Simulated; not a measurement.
# FePt3 (Isoferroplatinum): which magnetic order is lowest

Aim: find out whether FePt3 (Isoferroplatinum) carries moments, and which collinear order costs least.

Calculated with an electronic-structure code; PBEsol; plane-wave spin-polarised DFT, collinear, PAW, self-consistent single point; PAW set soft_1.

**1. The starting structure**

The structure is cubic, space group Pm-3m (No. 221). Conventional cell: a = 3.864 Å, b = 3.864 Å, c = 3.864 Å, α = 90.00°, β = 90.00°, γ = 90.00°. Nearest to Fe lie 12 Pt at 2.73 Å. Nearest to Pt lie 4 Fe at 2.73 Å and 8 Pt at 2.73 Å. Farther neighbours are not listed.

**2. Run 1 (ferro +)**

A self-consistent run from these starting moments shows which magnetic state they lead to.

All moments start parallel, the simplest order.

input.yaml

```yaml
crystal:
  lattice:
    - [3.864, 0.0, 0.0]
    - [0.0, 3.864, 0.0]
    - [0.0, 0.0, 3.864]
  atoms:
    - { symbol: Fe, position: [0.0, 0.0, 0.0], spin: 2.8 }
    - { symbol: Pt, position: [0.0, 0.5, 0.5] }
    - { symbol: Pt, position: [0.5, 0.0, 0.5] }
    - { symbol: Pt, position: [0.5, 0.5, 0.0] }
magnetization:
  spin_polarized: true
kpoints:
  mp_grid: { grid: [10, 10, 10] }
hamiltonian:
  xc: pbesol
  pseudopotentials: { kind: paw, paw: { folder: soft_1 }, xc_functional: pbe }
scf:
  occupations: { method: fermi_dirac, width: 0.1 }
  lower_state_search: "off"
checkpoint:
  write: ground.run
  compress: false
  write_wavefunctions: false
  write_every: 100000
```

Run with:

```console
$ dft run input.yaml --threads 4 --pin off --max-ram 8192MiB --backend cpu --events-out ev --progress --plain --runs-dir out
```

Numbers of over 12 decimals in the logs are rounded to 6 here.

Log:

```text
Engine: dft, aarch64-unknown-linux-gnu
Pseudopotentials: kind: paw
Pseudopotential: Fe, paw, valence charge 16, recommended cutoff 420 eV (normal), soft_1/Fe.paw
Pseudopotential: Pt, paw, valence charge 18, recommended cutoff 420 eV (normal), soft_1/Pt.paw
Functional definition: PBEsol
  exchange = pbesol_x
  correlation = pbesol_c
Crystal: 4 atoms, lattice volume = 57.691 Å³
Basis set: ecut = 420 eV, 1141 PW (Γ)
Bands: 44, of which v1, the nominal top of the filled ones, is band 35 counted from 1 (34 counted from 0)
Symmetry: 48 space group operations
Space group: Pm-3m (ITA 221), of the structure as read, at distance tolerance 3.9e-5 Å
Magnetic group: BNS 221.92 (UNI 1594), of the structure as read, at distance tolerance 3.9e-5 Å
k-points: 56 of 1000
Non-local potential: Fe, projectors of the file, l = 0: 3, l = 1: 2, l = 2: 3, l = 3: 1
Non-local potential: Pt, projectors of the file, l = 0: 3, l = 1: 2, l = 2: 2, l = 3: 1
PAW form: soft (Blöchl's): semilocal exchange-correlation on the pseudo side does not see the compensation charge
PAW frozen core: Fe, regenerated for the run's functional, and the local potential with it (the file was generated under x = pbe(κ = 0.804, μ = 0.219515), c = pbe(β = 0.066725))
PAW frozen core: Pt, regenerated for the run's functional, and the local potential with it (the file was generated under x = pbe(κ = 0.804, μ = 0.219515), c = pbe(β = 0.066725))
PAW one-centre angular grid: Fe, 590 points (default); XC on 64 Gauss nodes
PAW one-centre angular grid: Pt, 590 points (default); XC on 64 Gauss nodes
Initial density: superposition of atomic densities (chi_scale 0.1, normalization cell)
Starting moments: Σ|m| = 2.8 μB on 1 of 4 sites
Initial wavefunctions: pseudopotential atomic-orbital guess
Functional: x = pbesol(κ = 0.804, μ = 0.123457), c = pbesol(β = 0.046)
SCF iter   1: F=—  HF=-41610.566751 eV  |F-HF|=—  |Δ(HF+E_count)|=         —  Δρ=2.10e-1 (↑7.67e-2 ↓2.10e-1)  dr2=6.33e1  dr2_m=3.28e0  M=1.710 μB ∫|m|=1.765 μB  β_m=0.30  ethr=3.10e-3  ⟨swp⟩=5.5  Hψ=15671  notcnv=0  defer=31
preconditioner: auto → Kerker (q_TF=auto, 2.818 Å⁻¹)  [metal: Δε(μ)=0.009 eV  Ē_g=8.557 eV  σ=0.100 eV  W_gap=0.02  n_scr=26 (ndim 8)  ℏωp=30.1 eV  f_vac=0.000  D(μ)=5.01/eV (n_scr^D=56)]
spin=Collinear: Kerker preconditioning applied to the charge; magnetization (m = ρ↑ − ρ↓) channel mixes plain (no charge-response kernel on spin).
SCF iter   2: F=—  HF=-41609.636379 eV  |F-HF|=—  |Δ(HF+E_count)|=   9.30e-1  Δρ=1.69e-1 (↑1.10e-1 ↓1.69e-1)  dr2=4.25e1  dr2_m=6.81e-1  M=3.776 μB ∫|m|=3.784 μB  β_m=1.00  ethr=3.10e-3  ⟨swp⟩=3.1  Hψ=11114  notcnv=0  defer=146
SCF iter   3: F=—  HF=-41605.858479 eV  |F-HF|=—  |Δ(HF+E_count)|=    3.78e0  Δρ=3.72e-2 (↑2.13e-2 ↓3.72e-2)  dr2=1.53e0  dr2_m=5.53e-2  M=3.784 μB ∫|m|=3.850 μB  β_m=0.30  ethr=3.10e-3  ⟨swp⟩=3.0  Hψ=10699  notcnv=0  defer=99
SCF iter   4: F=—  HF=-41605.841752 eV  |F-HF|=—  |Δ(HF+E_count)|=   1.67e-2  Δρ=5.71e-2 (↑2.96e-2 ↓5.71e-2)  dr2=4.72e0  dr2_m=1.50e-1  M=3.267 μB ∫|m|=3.357 μB  β_m=0.30  ethr=2.18e-3  ⟨swp⟩=2.1  Hψ=10128  notcnv=0  defer=114
SCF iter   5: F=—  HF=-41605.834053 eV  |F-HF|=—  |Δ(HF+E_count)|=   7.70e-3  Δρ=7.28e-2 (↑1.53e-2 ↓7.28e-2)  dr2=3.73e0  dr2_m=7.76e-1  M=4.274 μB ∫|m|=4.358 μB  β_m=1.00  ethr=2.18e-3  ⟨swp⟩=2.2  Hψ=8164  notcnv=0  defer=119
SCF iter   6: F=—  HF=-41605.518273 eV  |F-HF|=—  |Δ(HF+E_count)|=   3.16e-1  Δρ=2.01e-2 (↑1.28e-2 ↓2.01e-2)  dr2=8.17e-2  dr2_m=1.34e-1  M=3.983 μB ∫|m|=4.093 μB  β_m=0.30  ethr=2.18e-3  ⟨swp⟩=2.1  Hψ=6322  notcnv=0  defer=122
SCF iter   7: F=—  HF=-41605.658077 eV  |F-HF|=—  |Δ(HF+E_count)|=   1.40e-1  Δρ=1.08e-2 (↑1.08e-2 ↓9.87e-3)  dr2=3.31e-1  dr2_m=2.32e-3  M=4.197 μB ∫|m|=4.309 μB  β_m=1.00  ethr=1.17e-4  ⟨swp⟩=2.1  Hψ=7981  notcnv=0  defer=122
SCF iter   8: F=—  HF=-41605.719336 eV  |F-HF|=—  |Δ(HF+E_count)|=   6.13e-2  Δρ=7.69e-3 (↑7.69e-3 ↓5.19e-3)  dr2=1.29e-1  dr2_m=1.11e-3  M=4.191 μB ∫|m|=4.314 μB  β_m=0.30  ethr=1.17e-4  ⟨swp⟩=1.3  Hψ=4942  notcnv=0  defer=122
SCF iter   9: F=—  HF=-41605.746927 eV  |F-HF|=—  |Δ(HF+E_count)|=   2.76e-2  Δρ=5.61e-3 (↑4.13e-3 ↓5.61e-3)  dr2=2.12e-3  dr2_m=1.25e-2  M=4.117 μB ∫|m|=4.244 μB  β_m=0.30  ethr=1.17e-4  ⟨swp⟩=1.2  Hψ=4980  notcnv=0  defer=122
Mixer restart at iter 9: flushing history
spin-set hold released at iteration 9 (site moments contracting): the magnetisation degrees of freedom join the quasi-Newton model from the next iteration; the mixer history was flushed
[...]
SCF iter  14: F=—  HF=-41605.781635 eV  |F-HF|=—  |Δ(HF+E_count)|=   7.31e-5  Δρ=3.26e-4 (↑1.09e-4 ↓3.26e-4)  dr2=8.34e-5  dr2_m=1.78e-5  M=4.188 μB ∫|m|=4.329 μB  β_m=0.80  ethr=3.00e-6  ⟨swp⟩=1.0  Hψ=4819  notcnv=0  defer=122
SCF iter  15: F=—  HF=-41605.781637 eV  |F-HF|=—  |Δ(HF+E_count)|=   1.94e-6  Δρ=5.32e-5 (↑2.61e-5 ↓5.32e-5)  dr2=2.57e-6  dr2_m=5.45e-7  M=4.187 μB ∫|m|=4.329 μB  β_m=0.90  ethr=1.19e-7  ⟨swp⟩=1.0  Hψ=4853  notcnv=0  defer=122
SCF iter  16: F=—  HF=-41605.781637 eV  |F-HF|=—  |Δ(HF+E_count)|=   1.67e-7  Δρ=3.02e-5 (↑1.20e-5 ↓3.02e-5)  dr2=1.18e-6  dr2_m=5.77e-8  M=4.188 μB ∫|m|=4.329 μB  β_m=0.76  ethr=3.68e-9  ⟨swp⟩=1.2  Hψ=4869  notcnv=0  defer=122
iter 17 met the thresholds in force, and the SCF goes on: an eigenvalue changes by 1.44 meV, over its tolerance of 0.50 meV (output.eigenvalues, Limitations)
SCF iter  17: F=-41605.781637 eV  HF=-41605.781637 eV  |F-HF|=5.25e-8  |Δ(HF+E_count)|=   5.00e-8  Δρ=8.14e-6 (↑1.40e-6 ↓8.14e-6)  dr2=6.24e-8  dr2_m=6.83e-9  M=4.187 μB ∫|m|=4.329 μB  β_m=0.88  ethr=1.43e-10  ⟨swp⟩=1.5  Hψ=10468  notcnv=0
iter 18 met the thresholds in force, and the SCF goes on: an eigenvalue changes by 0.83 meV, over its tolerance of 0.50 meV (output.eigenvalues, Limitations)
SCF iter  18: F=-41605.781637 eV  HF=-41605.781637 eV  |F-HF|=1.88e-8  |Δ(HF+E_count)|=  2.04e-10  Δρ=4.49e-6 (↑9.32e-7 ↓4.49e-6)  dr2=2.09e-8  dr2_m=1.93e-9  M=4.187 μB ∫|m|=4.329 μB  β_m=1.00  ethr=8.92e-11  ⟨swp⟩=1.0  Hψ=10179  notcnv=0
Mixer restart at iter 18: flushing history
SCF iter  19: F=-41605.781631 eV  HF=-41605.781638 eV  |F-HF|=7.26e-6  |Δ(HF+E_count)|=   3.50e-7  Δρ=8.33e-5 (↑1.95e-5 ↓8.33e-5)  dr2=7.57e-6  dr2_m=6.37e-7  M=4.188 μB ∫|m|=4.330 μB  β_m=1.00  ethr=2.98e-11  ⟨swp⟩=2.2  Hψ=8670  notcnv=0  defer=122  κ⁻¹=1.0e0(r=1)
SCF iter  20: F=-41605.781637 eV  HF=-41605.781637 eV  |F-HF|=1.11e-9  |Δ(HF+E_count)|=   3.51e-7  Δρ=1.09e-6 (↑2.38e-7 ↓1.09e-6)  dr2=1.35e-9  dr2_m=1.16e-10  M=4.187 μB ∫|m|=4.329 μB  ethr=2.98e-11  ⟨swp⟩=1.0  Hψ=14040  notcnv=0
SCF 1 converged in 20 iterations: F = -41605.781637 eV  dr2 = 1.35e-9
  greatest PAW one-centre occupation: 1.001 electrons in one spin orbital (limit 2), on the Fe atom at site 0 (counted from 0), in its partial waves of l = 1
SCF converged after 20 iterations
an eigenvalue changed by more than its tolerance at an iteration that met the thresholds in force, so the SCF went on 2 times, its first undamped step at iteration 18: the last check found none over its tolerance
Magnetization: 4.1875 μB (37.0937 up, 32.9063 down)
Absolute magnetization: 4.3298 μB (∫|ρ↑−ρ↓|, with the PAW one-centre terms)
Spin contamination: 0.1267 ħ² per cell (⟨S²⟩ above its minimum at these occupations)
Per-site moments (μB) at R_I (Å): [(3.218808, 1.127057), (0.334820, 1.127057), (0.334820, 1.127057), (0.334820, 1.127057)]
Free energy (F): -41605.781637 eV
Harris-Foulkes:  -41605.781637 eV  (|F-HF|=1.11e-9)
Internal energy: -41605.643579 eV  (E = F + TS)
E sigma→0 (E₀):  -41605.712608 eV
Entropy (-TS):   -0.138059 eV (-34.515 meV/atom)
Fermi energy:    22.091649 eV
--- Per-component energies (eV) ---
  E_band       = -636.155061
  E_kinetic    = 2116.286091
  E_local      = -6508.039482  (includes V_loc(G=0)·N_el)
  E_nonlocal   = 914.636562
  E_hartree    = 2539.851148
  E_xc         = -802.635921
  E_vxc        = -954.048491  (∫ρ·V_xc dr)
  E_paw        = -29388.992429  (= ΣΔE_a)
  E_vpaw       = -1284.694021  (= ΣTr[D̂ρ^β])
  E_aug_tail   = 0.002568  (compensation charges beyond the density's cutoff)
  E_ewald      = -10477.792411
  E_core_change = 1.040296  (= ΣΔE_core)
  E_smearing   = -0.138059  (= −TS)
  E_closure    = 0.000000  (closes the sum)
  Σ components = -41605.781637   (vs F -41605.781637, Δ=0.00e0)
```

Run time: 7.3 s. Hardware: 4 threads of Arm Neoverse V2, shared host; peak memory 0.47 GiB.

In the SCF lines HF is the Harris–Foulkes energy and dr2 the Hartree energy of the density residual, in eV; the loop may stop once dr2 is under the threshold and the program's other checks hold. Hψ counts applications of the Hamiltonian.

Site moment by atom:

| atom | site moment (μB) |
| --- | --- |
| Fe1 | 3.22 |
| Pt2 | 0.33 |
| Pt3 | 0.33 |
| Pt4 | 0.33 |

The run ends ferromagnetic, with moments up to 3.22 μB.

**3. Order 2, typed as antiferro q=(1/2,1/2,1/2) +−**

Wavevectors q are in fractions of the reciprocal vectors of the first cell as typed.

Now an order with opposed moments, at the same cutoff and smearing.

The cell is doubled to 8 atoms to hold this order.

input.yaml, the sections that differ from step 2:

```yaml
crystal:
  lattice:
    - [7.728, 0.0, 0.0]
    - [3.864, 3.864, 0.0]
    - [3.864, 0.0, 3.864]
  atoms:
    - { symbol: Fe, position: [0.0, 0.0, 0.0], spin: 2.8 }
    - { symbol: Fe, position: [0.5, 0.0, 0.0], spin: -2.8 }
    - { symbol: Pt, position: [0.5, 0.5, 0.5] }
    - { symbol: Pt, position: [0.0, 0.5, 0.5] }
    - { symbol: Pt, position: [0.0, 0.0, 0.5] }
    - { symbol: Pt, position: [0.5, 0.0, 0.5] }
    - { symbol: Pt, position: [0.0, 0.5, 0.0] }
    - { symbol: Pt, position: [0.5, 0.5, 0.0] }
kpoints:
  mp_grid: { grid: [5, 10, 10] }
# magnetization, hamiltonian, scf, checkpoint: as in step 2
```

Log:

```text
[...]
Crystal: 8 atoms, lattice volume = 115.383 Å³
Basis set: ecut = 420 eV, 2229 PW (Γ)
Bands: 88, of which v1, the nominal top of the filled ones, is band 70 counted from 1 (69 counted from 0)
[... 1 set-up line as in the run before ...]
[...]
k-points: 28 of 500
[...]
Starting moments: Σ|m| = 5.6 μB on 2 of 8 sites
Starting magnetic order: antiferromagnet; a translation exchanges its spin sublattices: spin-degenerate at every k-point
[...]
SCF iter   1: F=—  HF=-83221.226939 eV  |F-HF|=—  |Δ(HF+E_count)|=         —  Δρ=1.58e-1 (↑1.58e-1 ↓1.58e-1)  dr2=1.28e2  dr2_m=6.21e0  M=0.000 μB ∫|m|=2.968 μB  β_m=0.30  ethr=3.10e-3  ⟨swp⟩=4.8  Hψ=7449  notcnv=0  defer=65
[...]
SCF iter  17: F=—  HF=-83211.511549 eV  |F-HF|=—  |Δ(HF+E_count)|=   2.33e-3  Δρ=2.86e-3 (↑2.86e-3 ↓2.86e-3)  dr2=5.54e-2  dr2_m=5.39e-6  M=0.000 μB ∫|m|=7.304 μB  β_m=0.30  ethr=1.82e-6  ⟨swp⟩=1.9  Hψ=2510  notcnv=0  defer=113
[...]
spin-set hold released at iteration 17 (site moments' squared step at or under half its running peak, from the soft ceiling on): the magnetisation degrees of freedom join the quasi-Newton model from the next iteration; the mixer history was flushed
SCF iter  18: F=—  HF=-83211.513232 eV  |F-HF|=—  |Δ(HF+E_count)|=   1.68e-3  Δρ=5.06e-3 (↑5.06e-3 ↓5.06e-3)  dr2=5.38e-2  dr2_m=1.55e-2  M=0.000 μB ∫|m|=7.149 μB  β_m=0.17  ethr=1.82e-6  ⟨swp⟩=2.0  Hψ=4326  notcnv=0  defer=113
[...]
SCF iter  24: F=-83211.511028 eV  HF=-83211.511028 eV  |F-HF|=2.50e-9  |Δ(HF+E_count)|=   1.63e-8  Δρ=1.31e-6 (↑1.31e-6 ↓1.31e-6)  dr2=3.82e-9  dr2_m=1.27e-9  M=0.000 μB ∫|m|=7.216 μB  ethr=7.14e-11  ⟨swp⟩=2.0  Hψ=4357  notcnv=0
SCF 1 converged in 24 iterations: F = -83211.511028 eV  dr2 = 3.82e-9
[...]
SCF converged after 24 iterations
Magnetization: 0.0000 μB (70.0000 up, 70.0000 down)
Absolute magnetization: 7.2309 μB (∫|ρ↑−ρ↓|, with the PAW one-centre terms)
[...]
Per-site moments (μB) at R_I (Å): [(3.309391, 1.127057), (-3.309391, 1.127057), (-8.933438872453341e-17, 1.127057), (8.091226070601935e-17, 1.127057), (-1.5857550675254391e-16, 1.127057), (1.65379821351126e-16, 1.127057), (-1.6845214247334122e-16, 1.127057), (1.836965385322117e-16, 1.127057)]
Free energy (F): -83211.511028 eV
[...]
Internal energy: -83211.269279 eV  (E = F + TS)
E sigma→0 (E₀):  -83211.390153 eV
Entropy (-TS):   -0.241749 eV (-30.219 meV/atom)
Fermi energy:    22.029662 eV
[...]
```

Elapsed: 7.8 s, on 4 threads; peak memory 0.74 GiB; 30 s of CPU time.

Site moment by atom:

```
atom  site moment (μB)
 Fe1              3.31
 Fe2             -3.31
 Pt3              0.00
 Pt4              0.00
 Pt5              0.00
 Pt6              0.00
 Pt7              0.00
 Pt8              0.00
```

The run ends antiferromagnetic, with moments up to 3.31 μB, 6.53 meV an atom above the first run in free energy.

**4. Order 3, typed as antiferro q=(0,1/2,1/2) +−**

The density is converged from the given moments; the state reached depends on that start.

The cell is doubled to 8 atoms to hold this order.

This run holds the same structure in another cell (a 7.728 → 3.864 Å, b 5.465 → 7.728 Å, α 60.0 → 45.0°, β 45.0 → 90.0°, γ 45.0 → 90.0°).

input.yaml, the sections that differ from step 3:

```yaml
crystal:
  lattice:
    - [3.864, 0.0, 0.0]
    - [0.0, 7.728, 0.0]
    - [0.0, 3.864, 3.864]
  atoms:
    - { symbol: Fe, position: [0.0, 0.0, 0.0], spin: 2.8 }
    - { symbol: Fe, position: [0.0, 0.5, 0.0], spin: -2.8 }
    - { symbol: Pt, position: [0.0, 0.0, 0.5] }
    - { symbol: Pt, position: [0.0, 0.5, 0.5] }
    - { symbol: Pt, position: [0.5, 0.75, 0.5] }
    - { symbol: Pt, position: [0.5, 0.25, 0.5] }
    - { symbol: Pt, position: [0.5, 0.25, 0.0] }
    - { symbol: Pt, position: [0.5, 0.75, 0.0] }
kpoints:
  mp_grid: { grid: [10, 5, 10] }
# magnetization, hamiltonian, scf, checkpoint: as in step 3
```

Log:

```text
[...]
Crystal: 8 atoms, lattice volume = 115.383 Å³
Basis set: ecut = 420 eV, 2273 PW (Γ)
Bands: 88, of which v1, the nominal top of the filled ones, is band 70 counted from 1 (69 counted from 0)
Symmetry: 16 space group operations
[...]
k-points: 72 of 500
[...]
Starting moments: Σ|m| = 5.6 μB on 2 of 8 sites
[...]
Free energy (F): -83211.724992 eV
[...]
Internal energy: -83211.502506 eV  (E = F + TS)
E sigma→0 (E₀):  -83211.613749 eV
Entropy (-TS):   -0.222486 eV (-27.811 meV/atom)
Fermi energy:    22.042248 eV
[...]
[key lines of the parts left out:]
SCF converged after 23 iterations
Magnetization: 0.0000 μB (70.0000 up, 70.0000 down)
```

It took 24 s on 4 threads; peak memory 1.1 GiB; 94 s of CPU time.

Site moment by atom:

```
atom  site moment (μB)
 Fe1              3.24
 Fe2             -3.24
 Pt3              0.00
 Pt4              0.00
 Pt5              0.00
 Pt6              0.00
 Pt7              0.00
 Pt8              0.00
```

The run ends antiferromagnetic, with moments up to 3.24 μB, 20.2 meV an atom below the first run in free energy.

**5. Start 4: antiferro q=(0,0,1/2) +−**

The cell is doubled to 8 atoms to hold this order.

This run holds the same structure in another cell (b 7.728 → 3.864 Å, c 5.465 → 7.728 Å, α 45.0 → 90.0°).

input.yaml, the sections that differ from step 4:

```yaml
crystal:
  lattice:
    - [3.864, 0.0, 0.0]
    - [0.0, 3.864, 0.0]
    - [0.0, 0.0, 7.728]
  atoms:
    - { symbol: Fe, position: [0.0, 0.0, 0.0], spin: 2.8 }
    - { symbol: Fe, position: [0.0, 0.0, 0.5], spin: -2.8 }
    - { symbol: Pt, position: [0.0, 0.5, 0.25] }
    - { symbol: Pt, position: [0.0, 0.5, 0.75] }
    - { symbol: Pt, position: [0.5, 0.0, 0.25] }
    - { symbol: Pt, position: [0.5, 0.0, 0.75] }
    - { symbol: Pt, position: [0.5, 0.5, 0.0] }
    - { symbol: Pt, position: [0.5, 0.5, 0.5] }
kpoints:
  mp_grid: { grid: [10, 10, 5] }
# magnetization, hamiltonian, scf, checkpoint: as in step 4
```

Log:

```text
[...]
Crystal: 8 atoms, lattice volume = 115.383 Å³
Basis set: ecut = 420 eV, 2281 PW (Γ)
Bands: 88, of which v1, the nominal top of the filled ones, is band 70 counted from 1 (69 counted from 0)
[... 1 set-up line as in the run before ...]
[...]
k-points: 63 of 500
[...]
Starting moments: Σ|m| = 5.6 μB on 2 of 8 sites
[...]
Free energy (F): -83211.688326 eV
[...]
Internal energy: -83211.449296 eV  (E = F + TS)
E sigma→0 (E₀):  -83211.568811 eV
Entropy (-TS):   -0.239030 eV (-29.879 meV/atom)
Fermi energy:    22.039216 eV
[...]
[key lines of the parts left out:]
SCF converged after 22 iterations
Magnetization: 0.0000 μB (70.0000 up, 70.0000 down)
```

Run time: 16 s. Hardware: 4 threads; peak memory 0.99 GiB; 62 s of CPU time.

The run ends antiferromagnetic, with moments up to 3.26 μB, 15.6 meV an atom below the first run in free energy.

**6. Energies of the orders**

Lowest of the starts tried; no proof of the ground state. Ranking, by row:

```csv
typed order,final state,order kept,energy over the lowest (meV an atom),energy (meV a magnetic atom),largest moment (μB),net moment (μB a cell),atoms
"antiferro q=(0,1/2,1/2) +-",antiferromagnetic,yes,0,0,3.239,0,8
"antiferro q=(0,0,1/2) +-",antiferromagnetic,yes,4.583,18.33,3.258,0,8
ferro +,ferromagnetic,yes,20.21,80.86,3.219,4.187,4
"antiferro q=(1/2,1/2,1/2) +-",antiferromagnetic,yes,26.75,107,3.309,0,8
```

**7. Check by the couplings**

Couplings from a run on the lowest state (constrained moments), the nearest shells, then any above a tenth of the largest J:

```
 pair  distance (Å)  mean J (meV)  range within the shell (meV)
Fe–Fe          3.86         0.746                           3.4
Fe–Fe          5.46         -5.85                           4.0
Fe–Fe          6.69         0.761                             0
Fe–Fe          7.73         0.791                          0.55
Fe–Fe          8.64         0.149                          0.45
Fe–Fe          9.46         0.204                          0.29
```

With E = −Σ J e·e over ordered pairs, summed pair by pair out to 10.93 Å, the orders cost (meV a magnetic atom):

```csv
typed order,self-consistent,from the couplings
"antiferro q=(0,1/2,1/2) +-",0.0,0.0
"antiferro q=(0,0,1/2) +-",18.3,-17.8
ferro +,80.9,63.9
"antiferro q=(1/2,1/2,1/2) +-",107.0,92.2
```

**8. What came out**

```json
{"lowest state found": "antiferromagnetic (typed antiferro q=(0,1/2,1/2) +−)", "largest site moment in that state": "3.24 μB", "net moment a cell in that state": "0 μB", "next state": "antiferromagnetic, 18.3 meV a magnetic atom higher"}
```

In words: Of the runs that finished, the antiferromagnetic state from the start «antiferro q=(0,1/2,1/2) +−» lies lowest, with moments up to 3.24 μB, 18 meV a magnetic atom below the next, another antiferromagnetic state. The moments on Fe change by no more than 3 % between the orders, so they keep their size. A coupling run on the lowest state with moments reads a negative rotation (-36 meV a cell at q = (0.00, 0.00, -0.50) of its cell, a point of a coarse mesh), so another order, collinear or not, may lie lower; for orders in the ranking the self-consistent energies outweigh this reading. The couplings rank the orders otherwise than the self-consistent runs; why was not tested. These are free energies at a smearing of 0.1 eV; extrapolated to zero width the step to the next state is 22.5 meV a magnetic atom.

**Limits.** Only free energies at a smearing of 0.1 eV are compared; with states at the Fermi level the differences shift at zero width. Only 4 distinct collinear end states were compared; further patterns, canted and longer-period orders are not in the ranking. The cell is a database entry; whether it is the phase that this substance takes at low temperature was not checked, so the results belong to this structure alone. The program's own search for lower states was off in the run that this rests on.

[Logs and program files are shortened in this print: banners, set-up blocks, solver, clock and traceback lines can be left out without a mark of their own.]

[Logs are printed without paths, hosts, clocks, repeated set-up lines and the standing remarks that a program may print on its own settings, such as how far it seeks lower states.]

[Hosts, paths, dates, database ids (printed as entryN), source tags and the programs' standing remarks are cut or masked in the printed files.]

[Where a cell is said to come from a database of computed structures, the database is the Materials Project.]
